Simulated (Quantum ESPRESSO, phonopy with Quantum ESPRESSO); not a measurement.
# TbP (Fm-3m): two roads to the force constants, part 2 of 4

Wanted: force constants of TbP (Fm-3m) by two methods.

Quantum ESPRESSO 7.5; DFT PBEsol, scalar-relativistic, plane waves, PseudoDojo norm-conserving, 4f in core pseudopotentials.

So far. Step 2 (A first look): No gap opens on this mesh, so smearing is kept; the start stands at -3.7 GPa. Step 4 (Self-consistent run for the response): The cell stands at -0.16 GPa, close enough for phonons. The relaxed cell has a = 5.607 Å (conventional setting).

## Step 5: Phonons on a q mesh

Linear response treats each wavevector in the unit cell, with no supercell; the 2×2×2 mesh fixes the range of the force constants to be had.

The input, ph.in:

```
phonons
&inputph
   prefix = 'x'
   outdir = './tmp'
   fildyn = 'x.dyn'
   tr2_ph = 1.0d-18
   alpha_mix(1) = 0.4
   nmix_ph = 8
   ldisp = .true.
   nq1 = 2
   nq2 = 2
   nq3 = 2
/
```

Started as:

```bash
$ OMP_NUM_THREADS=1 mpirun -n 4 ph.x -nk 4 -in ph.in > ph.out
```

Numbers of over 12 decimals in the logs are rounded to 6 here.

Output:

```text
[banners, grids, parts of the stress and lines that vanish by symmetry left out]
[banner, memory and clock lines left out]
Program PHONON v.7.5

     ./tmp/x.save/

     IMPORTANT: XC functional enforced from input :
     Exchange-correlation= PBESOL
                           (   1   4  10   8   0   0   0)
     Any further DFT definition will be discarded
     Please, verify this is what you really want

     G-vector sticks info

     Reading collected, re-writing distributed wavefunctions in ./tmp/

     Dynamical matrices for ( 2, 2, 2)  uniform grid of q-points
     (   3 q-points):
       N         xq(1)         xq(2)         xq(3)
       1   0.000000000   0.000000000   0.000000000
       2   0.500000000  -0.500000000   0.500000000
       3   0.000000000  -1.000000000   0.000000000

     Number and degeneracy of irreps per q-point
       N         xq(1)         xq(2)         xq(3)   N irreps
       1   0.000000000   0.000000000   0.000000000       2
        3   3
       2   0.500000000  -0.500000000   0.500000000       4
        1   2   1   2
       3   0.000000000  -1.000000000   0.000000000       4
        1   1   2   2

     Calculation of q =    0.0000000   0.0000000   0.0000000

     phonons

     bravais-lattice index     =            2
     lattice parameter (alat)  =      10.5956  a.u.
     unit-cell volume          =     297.3817 (a.u.)^3
     number of atoms/cell      =            2
     number of atomic types    =            2
     kinetic-energy cut-off    =      42.0000  Ry
     charge density cut-off    =     168.0000  Ry
     convergence threshold     =      1.0E-18
     beta                      =       0.4000
     number of iterations used =            8
     Exchange-correlation= PBESOL
                           (   1   4  10   8   0   0   0)

     celldm(1)=   10.59558  celldm(2)=    0.00000  celldm(3)=    0.00000
     celldm(4)=    0.00000  celldm(5)=    0.00000  celldm(6)=    0.00000

     crystal axes: (cart. coord. in units of alat)
               a(1) = ( -0.5000  0.0000  0.5000 )
               a(2) = (  0.0000  0.5000  0.5000 )
               a(3) = ( -0.5000  0.5000  0.0000 )

     reciprocal axes: (cart. coord. in units 2 pi/alat)
               b(1) = ( -1.0000 -1.0000  1.0000 )
               b(2) = (  1.0000  1.0000  1.0000 )
               b(3) = ( -1.0000  1.0000 -1.0000 )

     Atoms inside the unit cell:

     Cartesian axes

     site n.  atom      mass           positions (alat units)
        1  Tb    158.9254   tau(    1) = (    0.00000    0.00000    0.00000  )
        2  P      30.9738   tau(    2) = (   -0.50000    0.50000    0.50000  )

     Computing dynamical matrix for
                    q = (   0.0000000   0.0000000   0.0000000 )

     49 Sym.Ops. (with q -> -q+G )

     G cutoff =  477.7482  (  10969 G-vectors)     FFT grid: ( 32, 32, 32)

     number of k points=    47  Marzari-Vanderbilt smearing, width (Ry)=  0.0200

     PseudoPot. # 1 for Tb read from file:
     ./pseudo/Tb.upf
     Pseudo is Norm-conserving + core correction, Zval = 11.0
     Using radial grid of 1792 points,  7 beta functions with:
                l(1) =   0
                l(2) =   0
                l(3) =   1
                l(4) =   1
                l(5) =   2
                l(6) =   2
                l(7) =   3

     PseudoPot. # 2 for P  read from file:
     ./pseudo/P.upf
     Pseudo is Norm-conserving + core correction, Zval =  5.0
     Using radial grid of 1298 points,  6 beta functions with:
                l(1) =   0
                l(2) =   0
                l(3) =   1
                l(4) =   1
                l(5) =   2
                l(6) =   2

     Mode symmetry, O_h (m-3m)  point group:

     Atomic displacements:
     There are    2 irreducible representations

     Representation     1      3 modes -  To be done

     Representation     2      3 modes -  To be done

     Alpha used in Ewald sum =   1.7000

     Representation #   1 modes #   1   2   3

     Self-consistent Calculation
      thresh= 1.000E-02 alpha_mix =  0.400 |ddv_scf|^2 =  1.850E-07
      thresh= 4.301E-05 alpha_mix =  0.400 |ddv_scf|^2 =  9.412E-09
      thresh= 9.701E-06 alpha_mix =  0.400 |ddv_scf|^2 =  5.661E-10
      thresh= 2.379E-06 alpha_mix =  0.400 |ddv_scf|^2 =  1.513E-11
      thresh= 3.890E-07 alpha_mix =  0.400 |ddv_scf|^2 =  1.546E-13
      thresh= 3.932E-08 alpha_mix =  0.400 |ddv_scf|^2 =  3.412E-14
      thresh= 1.847E-08 alpha_mix =  0.400 |ddv_scf|^2 =  8.419E-17
      thresh= 9.175E-10 alpha_mix =  0.400 |ddv_scf|^2 =  1.784E-18
      thresh= 1.336E-10 alpha_mix =  0.400 |ddv_scf|^2 =  7.656E-20

     End of self-consistent calculation

     Convergence has been achieved

     Representation #   2 modes #   4   5   6

     Self-consistent Calculation
      thresh= 1.000E-02 alpha_mix =  0.400 |ddv_scf|^2 =  1.363E-06
      thresh= 1.167E-04 alpha_mix =  0.400 |ddv_scf|^2 =  8.720E-08
      thresh= 2.953E-05 alpha_mix =  0.400 |ddv_scf|^2 =  2.980E-09
      thresh= 5.458E-06 alpha_mix =  0.400 |ddv_scf|^2 =  1.348E-10
      thresh= 1.161E-06 alpha_mix =  0.400 |ddv_scf|^2 =  1.993E-12
[...]
End of self-consistent calculation

     Convergence has been achieved

     Number of q in the star =    1
     List of q in the star:
          1   0.000000000   0.000000000   0.000000000

     Diagonalizing the dynamical matrix

     q = (    0.000000000   0.000000000   0.000000000 )

 **************************************************************************
     freq (    1) =      -0.168523 [THz] =      -5.621334 [cm-1]
     freq (    2) =      -0.168523 [THz] =      -5.621334 [cm-1]
     freq (    3) =      -0.168523 [THz] =      -5.621334 [cm-1]
     freq (    4) =       7.182270 [THz] =     239.574754 [cm-1]
     freq (    5) =       7.182270 [THz] =     239.574754 [cm-1]
     freq (    6) =       7.182270 [THz] =     239.574754 [cm-1]
 **************************************************************************

     Mode symmetry, O_h (m-3m)  point group:

     freq (   1-   3) =         -5.6  [cm-1]   --> T_1u G_15  G_4- I
     freq (   4-   6) =        239.6  [cm-1]   --> T_1u G_15  G_4- I

     Calculation of q =    0.5000000  -0.5000000   0.5000000
     [... set-up and bands at k+q left out ...]

     Mode symmetry, D_3d (-3m)  point group:

     Atomic displacements:
     There are    4 irreducible representations

     Representation     1      1 modes -  To be done

     Representation     2      2 modes -  To be done

     Representation     3      1 modes -  To be done

     Representation     4      2 modes -  To be done

     Message from routine init_vloc:
     Interpolation table for Vloc re-allocated

     Alpha used in Ewald sum =   1.7000

     Representation #   1 mode #   1

     Self-consistent Calculation

[...]
End of self-consistent calculation

     Convergence has been achieved

     Representation #   2 modes #   2   3

     Self-consistent Calculation

[...]
End of self-consistent calculation

     Convergence has been achieved

     Representation #   3 mode #   4

     Self-consistent Calculation

[...]
End of self-consistent calculation

     Convergence has been achieved

     Representation #   4 modes #   5   6

     Self-consistent Calculation

[...]
End of self-consistent calculation

     Convergence has been achieved

     Number of q in the star =    4
     List of q in the star:
          1   0.500000000  -0.500000000   0.500000000
          2   0.500000000   0.500000000  -0.500000000
          3  -0.500000000  -0.500000000  -0.500000000
          4   0.500000000  -0.500000000  -0.500000000

     Diagonalizing the dynamical matrix

     q = (    0.500000000  -0.500000000   0.500000000 )

 **************************************************************************
     freq (    1) =       3.232057 [THz] =     107.809820 [cm-1]
     freq (    2) =       3.232057 [THz] =     107.809820 [cm-1]
     freq (    3) =       4.970199 [THz] =     165.787995 [cm-1]
     freq (    4) =       7.823128 [THz] =     260.951448 [cm-1]
     freq (    5) =       7.823128 [THz] =     260.951448 [cm-1]
     freq (    6) =       9.361205 [THz] =     312.256176 [cm-1]
 **************************************************************************

     Mode symmetry, D_3d (-3m)  point group:

     freq (   1-   2) =        107.8  [cm-1]   --> E_u  L_3'
     freq (   3-   3) =        165.8  [cm-1]   --> A_2u L_2'
     freq (   4-   5) =        261.0  [cm-1]   --> E_g  L_3
     freq (   6-   6) =        312.3  [cm-1]   --> A_1g L_1

     Calculation of q =    0.0000000  -1.0000000   0.0000000
     [... set-up and bands at k+q left out ...]

     Mode symmetry, D_4h(4/mmm) point group:

     Atomic displacements:
     There are    4 irreducible representations

     Representation     1      1 modes -  To be done

     Representation     2      1 modes -  To be done

     Representation     3      2 modes -  To be done

     Representation     4      2 modes -  To be done

     Alpha used in Ewald sum =   1.7000

     Representation #   1 mode #   1

     Self-consistent Calculation

[...]
End of self-consistent calculation

     Convergence has been achieved

     Representation #   2 mode #   2

     Self-consistent Calculation

[...]
End of self-consistent calculation

     Convergence has been achieved

     Representation #   3 modes #   3   4

     Self-consistent Calculation

[...]
End of self-consistent calculation

     Convergence has been achieved

     Representation #   4 modes #   5   6

     Self-consistent Calculation

[...]
thresh= 1.143E-05 alpha_mix =  0.400 |ddv_scf|^2 =  4.293E-10

      thresh= 2.072E-06 alpha_mix =  0.400 |ddv_scf|^2 =  6.033E-12

      thresh= 2.456E-07 alpha_mix =  0.400 |ddv_scf|^2 =  3.596E-13

      thresh= 5.996E-08 alpha_mix =  0.400 |ddv_scf|^2 =  1.434E-14

      thresh= 1.198E-08 alpha_mix =  0.400 |ddv_scf|^2 =  7.988E-17

      thresh= 8.938E-10 alpha_mix =  0.400 |ddv_scf|^2 =  1.352E-17

      thresh= 3.677E-10 alpha_mix =  0.400 |ddv_scf|^2 =  5.199E-20

     End of self-consistent calculation

     Convergence has been achieved

     Number of q in the star =    3
     List of q in the star:
          1   0.000000000  -1.000000000   0.000000000
          2  -1.000000000   0.000000000   0.000000000
          3   0.000000000   0.000000000   1.000000000

     Diagonalizing the dynamical matrix

     q = (    0.000000000  -1.000000000   0.000000000 )

 **************************************************************************
     freq (    1) =       2.786881 [THz] =      92.960331 [cm-1]
     freq (    2) =       2.786881 [THz] =      92.960331 [cm-1]
     freq (    3) =       3.548604 [THz] =     118.368705 [cm-1]
     freq (    4) =       7.332037 [THz] =     244.570423 [cm-1]
     freq (    5) =       7.332037 [THz] =     244.570423 [cm-1]
     freq (    6) =       8.432664 [THz] =     281.283402 [cm-1]
 **************************************************************************

     Mode symmetry, D_4h(4/mmm) point group:

     freq (   1-   2) =         93.0  [cm-1]   --> E_u  X_5' M_5'
     freq (   3-   3) =        118.4  [cm-1]   --> A_2u X_4' M_4'
     freq (   4-   5) =        244.6  [cm-1]   --> E_u  X_5' M_5'
     freq (   6-   6) =        281.3  [cm-1]   --> A_2u X_4' M_4'


[key lines of the parts left out:]
the Fermi energy is    10.0879 ev
```

It took 3.3 min on 4 MPI ranks of Arm Neoverse V1, shared host; 13 min of CPU time.

This step gave:

- largest acoustic frequency at the zone centre before the sum rule: -5.62 cm⁻¹
- highest optical zone-centre mode (no LO-TO term): 239.6 cm⁻¹
- lowest optical zone-centre mode: 239.6 cm⁻¹
- lowest mode on the q mesh (acoustic ones at the zone centre apart): 92.96 cm⁻¹

Frequencies (cm⁻¹) at each irreducible wavevector; negative means imaginary. Frequencies by wavevector:

| q (fractions) | star | mode 1 | mode 2 | mode 3 | mode 4 | mode 5 | mode 6 |
| --- | --- | --- | --- | --- | --- | --- | --- |
| 0 0 0 | 1 | -5.62 | -5.62 | -5.62 | 239.6 | 239.6 | 239.6 |
| 0 0 -0.5 | 4 | 107.8 | 107.8 | 165.8 | 260.9 | 260.9 | 312.3 |
| 0 -0.5 -0.5 | 3 | 92.96 | 92.96 | 118.4 | 244.6 | 244.6 | 281.3 |

The acoustic modes at Γ come out as far as 5.6 cm⁻¹ from zero, where they should vanish, a small numerical error.

## Step 6: Force constants in real space

The dynamical matrices of the mesh are Fourier-transformed to force constants in real space.

The input, q2r.in:

```
&input
   fildyn = 'x.dyn'
   zasr = 'crystal'
   flfrc = 'x.fc'
/
```

Started as:

```bash
$ q2r.x < q2r.in > q2r.out
```

Output:

```text
[banners, grids, parts of the stress and lines that vanish by symmetry left out]
[banner, memory and clock lines left out]
Program Q2R v.7.5

  reading grid info from file x.dyn0

  reading force constants from file x.dyn1
  Dielectric Tensor not found
  nqs=            1
 q=   0.00000000  0.00000000  0.00000000
  reading force constants from file x.dyn2
  nqs=            4
 q=   0.50000000 -0.50000000  0.50000000
[...]
reading force constants from file x.dyn3
  nqs=            3
[...]
q=  -1.00000000  0.00000000  0.00000000
 q=   0.00000000  0.00000000  1.00000000

      q-space grid ok, #points =    8

      fft-check success (sum of imaginary terms < 10^-12)
```

Run time: 0.46 s. Hardware: 1 thread.

## Step 7: Dispersion

From the force constants any wavevector is cheap; points of the mesh come back as solved, but for the sum rule and, in polar crystals, the LO-TO term at Γ; the rest is interpolation.

The input, matdyn.in:

```
&input
   asr = 'crystal'
   flfrc = 'x.fc'
   flfrq = 'x.freq'
   flvec = 'x.modes'
   q_in_band_form = .true.
   q_in_cryst_coord = .true.
/
8
  0.0000000   0.0000000   0.0000000  12  ! GAMMA
  0.0000000   0.5000000   0.5000000  12  ! X
 -0.0000000   0.6250000   0.3750000   1  ! U
 -0.3750000   0.3750000  -0.0000000  12  ! K
  0.0000000   0.0000000   0.0000000  12  ! GAMMA
  0.0000000   0.5000000   0.0000000  12  ! L
 -0.2500000   0.5000000   0.2500000  12  ! W
  0.0000000   0.5000000   0.5000000   1  ! X
```

Started as:

```bash
$ matdyn.x -in matdyn.in > matdyn.out
```

Output:

```text
[banner, memory and clock lines left out]
Program MATDYN v.7.5

 mass for atomic type   1 not given; uses mass from file x.fc
 mass for atomic type   2 not given; uses mass from file x.fc
 Norm of the difference between old and new effective charges:    0.000000

 Norm of the difference between old and new force-constants:   0.000139229

     Message from routine matdyn:
     Z* not found in file x.fc, TO-LO splitting at q=0 will be absent!
     Message from routine matdyn:
     Z* not found in file x.fc, TO-LO splitting at q=0 will be absent!

Note: The following floating-point exceptions are signalling: IEEE_UNDERFLOW_FLAG
```

The job ended after 0.46 s (1 thread).

This step gave:

```
lowest frequency on the path      : 0 cm⁻¹
mean frequency                    : 187.8 cm⁻¹
Debye temperature (second moment) : 379 K
logarithmic mean frequency        : 168.8 cm⁻¹
```

Matdyn.x, sum rule crystal. The phonon branches at the labelled points (cm⁻¹):

| point | branch 1 | branch 2 | branch 3 | branch 4 | branch 5 | branch 6 |
| --- | --- | --- | --- | --- | --- | --- |
| Γ | 0 | 0 | 0 | 240 | 240 | 240 |
| halfway | 80 | 80 | 120 | 253 | 253 | 262 |
| X | 93 | 93 | 118 | 245 | 245 | 281 |
| halfway | 95 | 103 | 119 | 246 | 251 | 282 |
| U | 100 | 118 | 124 | 248 | 267 | 282 |
| jump to K | 100 | 118 | 124 | 248 | 267 | 282 |
| halfway | 91 | 92 | 132 | 246 | 265 | 277 |
| Γ | 0 | 0 | 0 | 240 | 240 | 240 |
| halfway | 81 | 81 | 122 | 249 | 249 | 276 |
| L | 108 | 108 | 166 | 261 | 261 | 312 |
| halfway | 105 | 112 | 147 | 254 | 268 | 295 |
| W | 114 | 114 | 118 | 249 | 275 | 275 |
| halfway | 101 | 106 | 118 | 247 | 256 | 282 |
| X | 93 | 93 | 118 | 245 | 245 | 281 |

The phonon branches as a text plot (rows in cm⁻¹):

```
    306 |                                      *******
    293 |                                     *       *
    280 |         ***************           **         **********
    267 |      ***       *     ****        *     ********  **
    254 |    ******    ********* ***     ** *****  *************
    241 |****      ******       ************                  ***
    228 |
    215 |
    202 |
    189 |
    176 |
    163 |                                       *****
    150 |                    **               **     **
    137 |                 ***  **            *         **
    124 |      *************     *          *            ********
    111 |     *         *   ***            *    **************
     98 |    *    *************** *           **             ****
     85 |      ***              ** *      * **
     72 |   * *                   *      * *
     59 |  * *                     **     *
     46 |   *                           **
     33 | **                        *** *
     20 | *                          **
      7 |*                             *
         Γ           X  U|K            Γ         L        W     X
```

Lowest modes at the softest wavevector of the mesh; phase exp(i q.(R + tau)). Modes at q = (0.500, 0.000, 0.500), with each element's share of the kinetic energy:

| mode | frequency (cm⁻¹) | Tb % | P % |
| --- | --- | --- | --- |
| 1 | 93.0 | 92 | 8 |
| 2 | 93.0 | 92 | 8 |
| 3 | 118.4 | 95 | 5 |
| 4 | 244.6 | 8 | 92 |
| 5 | 244.6 | 8 | 92 |
| 6 | 281.3 | 5 | 95 |

Displacements in mode 2 (93.0 cm⁻¹), the largest set to 1, in the home cell:
```
Tb1  0.00  1.00  0.00
P2   0.00 -0.65  0.00
```

Displacements in mode 5 (244.6 cm⁻¹), the largest set to 1, in the home cell:
```
Tb1  0.00 -0.13  0.00
P2   0.00 -1.00  0.00
```

Force constants by pair (phonopy on the run's constants); pairs near half the supercell's span include their periodic images. Pair force constants, by row:

| atom | neighbour | distance (Å) | third of the trace (eV/Å²) | along the pair's line (eV/Å²) |
| --- | --- | --- | --- | --- |
| Tb1 | itself | 0 | 8.713 | – |
| Tb1 | P | 2.803 | -0.8261 | -2.012 |
| Tb1 | Tb | 3.965 | -0.345 | -2.115 |
| Tb1 | P | 4.856 | -0.2589 | -0.2589 |
| Tb1 | Tb | 5.607 | -1.169 | -1.169 |
| P2 | itself | 0 | 7.794 | – |
| P2 | Tb | 2.803 | -0.8261 | -2.012 |
| P2 | P | 3.965 | -0.2069 | -0.9556 |
| P2 | Tb | 4.856 | -0.2589 | -0.2589 |
| P2 | P | 5.607 | -1.079 | -1.079 |

Harmonic mean-square displacement, third of the trace. Mean-square displacements:

| T (K) | Tb1 U_eq (Å²) | P2 U_eq (Å²) |
| --- | --- | --- |
| 0 | 9.80e-4 | 0.00222 |
| 100 | 0.00164 | 0.00255 |
| 300 | 0.00427 | 0.00485 |
| 600 | 0.00841 | 0.00907 |

Mode patterns, pair constants, displacements and means over the zone were worked out by phonopy from the force constants of q2r.x.

All branches are real along the path.

[end of part 2 of 4]

[Host names and launcher messages were left out of these logs when they were recorded.]

[Logs are printed without paths, hosts, clocks, repeated set-up lines and the standing remarks that a program may print on its own settings, such as how far it seeks lower states.]

[Hosts, paths, dates, database ids (printed as entryN), source tags and the programs' standing remarks are cut or masked in the printed files.]
